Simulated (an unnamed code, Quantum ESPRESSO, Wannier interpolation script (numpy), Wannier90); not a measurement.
# Berry curvature and Hall response of Fe, part 2 of 3

Aim: the intrinsic anomalous Hall and Nernst conductivities of Fe, and how far they are converged.

Quantum ESPRESSO and Wannier90; PBE, plane waves, spinors with spin–orbit coupling; Wannier interpolation.

So far. Step 2 (SCF on spinors): The run ends ferromagnetic, in the typed pattern.

### 7. Check of the interpolation

Level of this step: PBE plane-wave DFT on spinors with spin-orbit coupling, PseudoDojo norm-conserving fully relativistic potentials; Wannier interpolation (Wannier90).

Before any sum the model is held against the path.

Input file w.win:

```
(the same file with)
geninterp = true
```

Command:

```
$ OMP_NUM_THREADS=1 postw90.x w > geninterp.out
```

Log:

```text
[excerpt: banners, tables of k-points and intermediate centres left out]
                                    SYSTEM
                                    ------
                              Lattice Vectors (Ang)
                    a_1    -1.420163   1.420163   1.420163
                    a_2     1.420163  -1.420163   1.420163
                    a_3     1.420163   1.420163  -1.420163
                   Unit Cell Volume:      11.45710  (Ang^3)
                        Reciprocal-Space Vectors (Ang^-1)
                    b_1     0.000000   2.212135   2.212135
                    b_2     2.212135   0.000000   2.212135
                    b_3     2.212135   2.212135   0.000000
 *----------------------------------------------------------------------------*
 |   Site       Fractional Coordinate          Cartesian Coordinate (Ang)     |
 +----------------------------------------------------------------------------+
 | fe   1   0.00000   0.00000   0.00000   |    0.00000   0.00000   0.00000    |
 *----------------------------------------------------------------------------*
 *-------------------------------- POSTW90 -----------------------------------*
 |  Number of Wannier Functions               :                18             |
 |  Number of electrons per state             :                 1             |
 |  Scissor shift applied to conduction bands :             0.000             |
 |  Number of valence bands                   :       not defined             |
 |  Fermi energy (eV)                         :             0.000             |
 |  Output verbosity (1=low, 5=high)          :                 1             |
 |  Timing Level (1=low, 5=high)              :                 1             |
 |  Optimisation (0=memory, 3=speed)          :                 3             |
[... cut ...]
 |  Global interpolation k-points defined     :                 F             |
 *----------------------------------------------------------------------------*
 *----------------------------------------------------------------------------*
 *------------------------Generic Band Interpolation--------------------------*
 |  Compute Properties at given k-points      :                 T             |
 |  Calculate band gradients                  :                 F             |
 |  Write data into a single file             :                 T             |
 *----------------------------------------------------------------------------*
 *---------------------------------- K-MESH ----------------------------------*
 +----------------------------------------------------------------------------+
 |                    Distance to Nearest-Neighbour Shells                    |
 |                    ------------------------------------                    |
 |          Shell             Distance (Ang^-1)          Multiplicity         |
 |          -----             -----------------          ------------         |
 +----------------------------------------------------------------------------+
 | The b-vectors are chosen automatically                                     |
 | The following shells are used:                       1                     |
 +----------------------------------------------------------------------------+
 |                        Shell   # Nearest-Neighbours                        |
 |                        -----   --------------------                        |
 |                          1              12                                 |
 +----------------------------------------------------------------------------+
 | Completeness relation is fully satisfied [Eq. (B1), PRB 56, 12847 (1997)]  |
 +----------------------------------------------------------------------------+
 |                  b_k Vectors (Ang^-1) and Weights (Ang^2)                  |
 |                  ----------------------------------------                  |
 |            No.         b_k(x)      b_k(y)      b_k(z)        w_b           |
 |            ---        --------------------------------     --------        |
 +----------------------------------------------------------------------------+
 |                           b_k Directions (Ang^-1)                          |
 |                           -----------------------                          |
 |            No.           x           y           z                         |
 |            ---        --------------------------------                     |
 +----------------------------------------------------------------------------+
 Reading restart information from file w.chk :
 written on   at 19:25:45 ... done
 *---------------------------------------------------------------------------*
 |                      Generic Band Interpolation routines                  |
 *---------------------------------------------------------------------------*
 |                                All done.                                  |
 *---------------------------------------------------------------------------*
 All done: postw90 exiting
```

Wannier model against the run's bands. Electronic bands along the path, in eV, zero at the Fermi level; # counts the bands kept:

| point | #5 | #6 | #7 | #8 | #9 | #10 | #11 | #12 |
| --- | --- | --- | --- | --- | --- | --- | --- | --- |
| Γ | -2.29 | -1.15 | -1.15 | -0.28 | -0.25 | -0.23 | 1.85 | 1.85 |
| halfway | -1.85 | -1.14 | -0.62 | 0.06 | 0.12 | 0.21 | 1.06 | 2.80 |
| H | 0.06 | 0.10 | 0.13 | 2.43 | 2.47 | 2.50 | 10.82 | 10.84 |
| halfway | -1.88 | -1.32 | 0.05 | 0.23 | 0.84 | 2.61 | 5.83 | 6.97 |
| N | -1.06 | -0.95 | 0.36 | 0.49 | 0.51 | 1.70 | 2.11 | 2.79 |
| halfway | -1.30 | -1.12 | -1.06 | -0.92 | -0.58 | 1.10 | 1.50 | 1.94 |
| Γ | -2.29 | -1.15 | -1.15 | -0.28 | -0.25 | -0.23 | 1.85 | 1.85 |
| halfway | -1.25 | -1.21 | -1.12 | -1.09 | 0.03 | 1.79 | 1.85 | 2.13 |
| P | -1.79 | -1.78 | -0.92 | -0.92 | 2.15 | 2.15 | 9.37 | 9.38 |
| halfway | -1.77 | -1.34 | -0.59 | -0.58 | 1.80 | 1.81 | 8.80 | 8.82 |
| H | 0.06 | 0.10 | 0.13 | 2.43 | 2.47 | 2.50 | 10.82 | 10.84 |

The same for DFT:

| point | #5 | #6 | #7 | #8 | #9 | #10 | #11 | #12 |
| --- | --- | --- | --- | --- | --- | --- | --- | --- |
| Γ | -2.29 | -1.15 | -1.15 | -0.28 | -0.25 | -0.23 | 1.85 | 1.85 |
| H | 0.06 | 0.10 | 0.13 | 2.43 | 2.47 | 2.50 | 9.71 | 9.75 |
| N | -1.06 | -0.95 | 0.37 | 0.51 | 0.54 | 1.69 | 2.12 | 2.77 |
| Γ | -2.29 | -1.15 | -1.15 | -0.28 | -0.25 | -0.23 | 1.85 | 1.85 |
| P | -1.77 | -1.76 | -0.91 | -0.91 | 2.17 | 2.17 | 8.57 | 8.60 |
| H | 0.06 | 0.10 | 0.13 | 2.43 | 2.47 | 2.50 | 9.71 | 9.75 |

Read from the output:

```yaml
miss_along_the_path_near_the_fermi_energy_r_m_s: 0.0071 eV
miss_along_the_path_near_the_fermi_energy_largest: 0.0548 eV
```

### 8. Hall conductivity by postw90

postw90 sums the same curvature point by point at zero temperature, here on a coarse mesh as a check of size and sign.

Input file w.win:

```
(the same file with)
berry = true
berry_task = ahc
berry_kmesh = 35 35 35
berry_curv_adpt_kmesh = 3
berry_curv_adpt_kmesh_thresh = 200
fermi_energy_min = 17.3379
fermi_energy_max = 19.3379
fermi_energy_step = 0.1
```

Command:

```
$ OMP_NUM_THREADS=1 mpirun -n 4 postw90.x w > ahc.out
```

Log:

```text
[excerpt: banners, tables of k-points and intermediate centres left out]
                                    SYSTEM
                                    ------
                              Lattice Vectors (Ang)
                    a_1    -1.420163   1.420163   1.420163
                    a_2     1.420163  -1.420163   1.420163
                    a_3     1.420163   1.420163  -1.420163
                   Unit Cell Volume:      11.45710  (Ang^3)
                        Reciprocal-Space Vectors (Ang^-1)
                    b_1     0.000000   2.212135   2.212135
                    b_2     2.212135   0.000000   2.212135
                    b_3     2.212135   2.212135   0.000000
 *----------------------------------------------------------------------------*
 |   Site       Fractional Coordinate          Cartesian Coordinate (Ang)     |
 +----------------------------------------------------------------------------+
 | fe   1   0.00000   0.00000   0.00000   |    0.00000   0.00000   0.00000    |
 *----------------------------------------------------------------------------*
 *-------------------------------- POSTW90 -----------------------------------*
 |  Number of Wannier Functions               :                18             |
 |  Number of electrons per state             :                 1             |
 |  Scissor shift applied to conduction bands :             0.000             |
 |  Number of valence bands                   :       not defined             |
 |  Fermi energy     :      21 steps from   17.338 to   19.338 eV             |
 |  Output verbosity (1=low, 5=high)          :                 1             |
 |  Timing Level (1=low, 5=high)              :                 1             |
 |  Optimisation (0=memory, 3=speed)          :                 3             |
[... cut ...]
 ==========  -235.3911  -235.3911  -235.3911
 Fermi energy (ev):   18.3379
  Points triggering refinement:   68( 0.16%)
 AHC (S/cm)       x          y          z
 ==========  -408.8128  -408.8128  -408.8128
 Fermi energy (ev):   18.4379
  Points triggering refinement:   30( 0.07%)
 AHC (S/cm)       x          y          z
 ==========  -373.9877  -373.9877  -373.9877
 Fermi energy (ev):   18.5379
  Points triggering refinement:    0( 0.00%)
 AHC (S/cm)       x          y          z
 ==========  -304.4825  -304.4825  -304.4825
 Fermi energy (ev):   18.6379
  Points triggering refinement:    6( 0.01%)
 AHC (S/cm)       x          y          z
 ==========  -286.9251  -286.9251  -286.9251
 Fermi energy (ev):   18.7379
  Points triggering refinement:   24( 0.06%)
 AHC (S/cm)       x          y          z
 ==========  -251.3310  -251.3310  -251.3310
 Fermi energy (ev):   18.8379
  Points triggering refinement:   12( 0.03%)
 AHC (S/cm)       x          y          z
 ==========  -249.7249  -249.7249  -249.7249
 Fermi energy (ev):   18.9379
  Points triggering refinement:    0( 0.00%)
 AHC (S/cm)       x          y          z
 ==========  -243.2803  -243.2803  -243.2803
 Fermi energy (ev):   19.0379
  Points triggering refinement:    0( 0.00%)
 AHC (S/cm)       x          y          z
 ==========  -199.1996  -199.1996  -199.1996
 Fermi energy (ev):   19.1379
  Points triggering refinement:   12( 0.03%)
 AHC (S/cm)       x          y          z
 ==========  -215.3355  -215.3355  -215.3355
 Fermi energy (ev):   19.2379
  Points triggering refinement:    0( 0.00%)
 AHC (S/cm)       x          y          z
 ==========  -250.0182  -250.0182  -250.0182
 Fermi energy (ev):   19.3379
  Points triggering refinement:   24( 0.06%)
 AHC (S/cm)       x          y          z
 ==========   -81.6613   -81.6613   -81.6613
 All done: postw90 exiting
```

T = 0 K, mesh [35, 35, 35]. Table of anomalous Hall conductivity, yz = zx = xy by shift of the Fermi energy, zero at the Fermi energy typed for the model:

| shift of the Fermi energy (eV) | anomalous Hall conductivity, yz = zx = xy (S/cm) |
| --- | --- |
| -1.000 | -535 |
| -0.900 | 93.1 |
| -0.800 | 149 |
| -0.700 | 128 |
| -0.600 | 69.8 |
| -0.500 | -212 |
| -0.400 | -203 |
| -0.300 | -517 |
| -0.200 | -300 |
| -0.100 | -235 |
| 0.000 | -409 |
| 0.100 | -374 |
| 0.200 | -304 |
| 0.300 | -287 |
| 0.400 | -251 |
| 0.500 | -250 |
| 0.600 | -243 |
| 0.700 | -199 |
| 0.800 | -215 |
| 0.900 | -250 |
| 1.000 | -81.7 |

The scan is centred on the Fermi energy typed for the model. At zero temperature and on this coarse mesh it is a rough check: at zero shift it gives (-409, -409, -409) S/cm, and the dense sum at 300 K, made further on, gives (-477, -477, -477).

### 9. Orbital magnetisation by postw90

The orbital magnetisation comes from the same model with one more set of matrix elements.

Input file w.win:

```
(the same file with)
berry = true
berry_task = morb
berry_kmesh = 42 42 42
fermi_energy = 18.3379
```

Command:

```
$ OMP_NUM_THREADS=1 mpirun -n 4 postw90.x w > morb.out
```

Log:

```text
[excerpt: banners, tables of k-points and intermediate centres left out]
                                    SYSTEM
                                    ------
                              Lattice Vectors (Ang)
                    a_1    -1.420163   1.420163   1.420163
                    a_2     1.420163  -1.420163   1.420163
                    a_3     1.420163   1.420163  -1.420163
                   Unit Cell Volume:      11.45710  (Ang^3)
                        Reciprocal-Space Vectors (Ang^-1)
                    b_1     0.000000   2.212135   2.212135
                    b_2     2.212135   0.000000   2.212135
                    b_3     2.212135   2.212135   0.000000
 *----------------------------------------------------------------------------*
 |   Site       Fractional Coordinate          Cartesian Coordinate (Ang)     |
 +----------------------------------------------------------------------------+
 | fe   1   0.00000   0.00000   0.00000   |    0.00000   0.00000   0.00000    |
 *----------------------------------------------------------------------------*
 *-------------------------------- POSTW90 -----------------------------------*
 |  Number of Wannier Functions               :                18             |
 |  Number of electrons per state             :                 1             |
 |  Scissor shift applied to conduction bands :             0.000             |
 |  Number of valence bands                   :       not defined             |
 |  Fermi energy (eV)                         :            18.338             |
 |  Output verbosity (1=low, 5=high)          :                 1             |
 |  Timing Level (1=low, 5=high)              :                 1             |
 |  Optimisation (0=memory, 3=speed)          :                 3             |
[... cut ...]
 |  Upper eigenvalue for optical responses    :            22.007             |
 |  Using global smearing parameters                                          |
 |  Grid size                                 :    42 x  42 x  42             |
 |  Adaptive refinement                       :              none             |
 *----------------------------------------------------------------------------*
 *---------------------------------- K-MESH ----------------------------------*
 +----------------------------------------------------------------------------+
 |                    Distance to Nearest-Neighbour Shells                    |
 |                    ------------------------------------                    |
 |          Shell             Distance (Ang^-1)          Multiplicity         |
 |          -----             -----------------          ------------         |
 +----------------------------------------------------------------------------+
 | The b-vectors are chosen automatically                                     |
 | The following shells are used:                       1                     |
 +----------------------------------------------------------------------------+
 |                        Shell   # Nearest-Neighbours                        |
 |                        -----   --------------------                        |
 |                          1              12                                 |
 +----------------------------------------------------------------------------+
 | Completeness relation is fully satisfied [Eq. (B1), PRB 56, 12847 (1997)]  |
 +----------------------------------------------------------------------------+
 |                  b_k Vectors (Ang^-1) and Weights (Ang^2)                  |
 |                  ----------------------------------------                  |
 |            No.         b_k(x)      b_k(y)      b_k(z)        w_b           |
 |            ---        --------------------------------     --------        |
 +----------------------------------------------------------------------------+
 |                           b_k Directions (Ang^-1)                          |
 |                           -----------------------                          |
 |            No.           x           y           z                         |
 |            ---        --------------------------------                     |
 +----------------------------------------------------------------------------+
 Reading restart information from file w.chk :
 written on   at 19:25:45 ... done
 Reading overlaps from w.mmn in get_AA_R
 Reading overlaps from w.mmn in get_BB_R
 Reading uHu overlaps from w.uHu in get_CC_R
 Properties calculated in module  b e r r y
   * Orbital magnetization
 Interpolation grid: 42 42 42
 Fermi energy (ev) =   18.337900
 M_orb (bohr magn/cell)        x          y          z
 ======================     -0.0375356431    -0.0375356431    -0.0375356428
 All done: postw90 exiting
```

M_orb = (-0.0375, -0.0375, -0.0375) μB a cell, in postw90's sign (it counts the electron's negative charge, so orbital angular momentum parallel to the spin gives a negative number along the spin axis). The atom-centred orbital moment of the model is 0.055 μB; the modern theory also counts itinerant currents.

[end of part 2 of 3]

[Logs and program files are shortened in this print: banners, set-up blocks, solver, clock and traceback lines can be left out without a mark of their own.]

[Logs are printed without paths, hosts, clocks, repeated set-up lines and the standing remarks that a program may print on its own settings, such as how far it seeks lower states.]

[Hosts, paths, dates, database ids (printed as entryN), source tags and the programs' standing remarks are cut or masked in the printed files.]

[Where a cell is said to come from a database of computed structures, the database is the Materials Project.]

[Lattice constants of own cells that a recipe calls measured were typed without a cited source.]

[This study's Quantum ESPRESSO runs used version 7.5.]
